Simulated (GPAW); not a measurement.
Planning a run of GPAW 26.7.0 on Ta2O5 (P2/m). The input:

```python
import json
import numpy as np
from gpaw.mpi import world
from gpaw.response.g0w0 import G0W0

gw = G0W0('full.gpw',
    filename='gw',
    kpts=[0, 1, 17],
    bands=(26, 30),
    ecut=np.float64(132.667),
    integrate_gamma='WS',
    ppa=True,
    ecut_extrapolation=True)
gw.calculate()
res = {mode: {k: v for k, v in r.items() if k != 'sigma_eskwn'}
       for mode, r in gw.all_results.items()}

if world.rank == 0:
    with open('result.json', 'w') as f:
        json.dump(res, f, default=lambda x: x.tolist())
```

```sh
mpirun -n 4 gpaw python run.py
```

The stored states that it reads are on a 4×4×2 mesh. It takes space group P2/m (No. 10, monoclinic). Conventional cell: a = 3.803 Å, b = 3.824 Å, c = 6.709 Å, α = 90.00°, β = 105.57°, γ = 90.00°. Ta has 6 O at 1.88 to 2.18 Å nearest. Nearest to O lie 2 Ta at 1.91 Å. Nearest to O lie 3 Ta at 1.96 to 2.18 Å. Nearest to O lie 2 Ta at 1.88 Å. Farther neighbours and most contacts between anions are not listed.

**Question.** How long will it take on 4 MPI ranks of Arm Neoverse V1, shared host, and how much memory?

It took 11 min; on shared hardware allow 5.5 min to 22 min. Peak host memory was 2.0 GiB.

The screening grows as filled bands × empty bands × pairs of k points, times the square of the screening basis for the matrix.

[Paths, hosts, dates, memory and timing lines, banners, echoed tables and standing remarks are left out of the program output.]

[Logs are printed without paths, hosts, clocks, repeated set-up lines and the standing remarks that a program may print on its own settings, such as how far it seeks lower states.]

[Runs of the session that timed out or met a known fault of the program may be left out.]

[Hosts, paths, dates, database ids (printed as entryN), source tags and the programs' standing remarks are cut or masked in the printed files.]
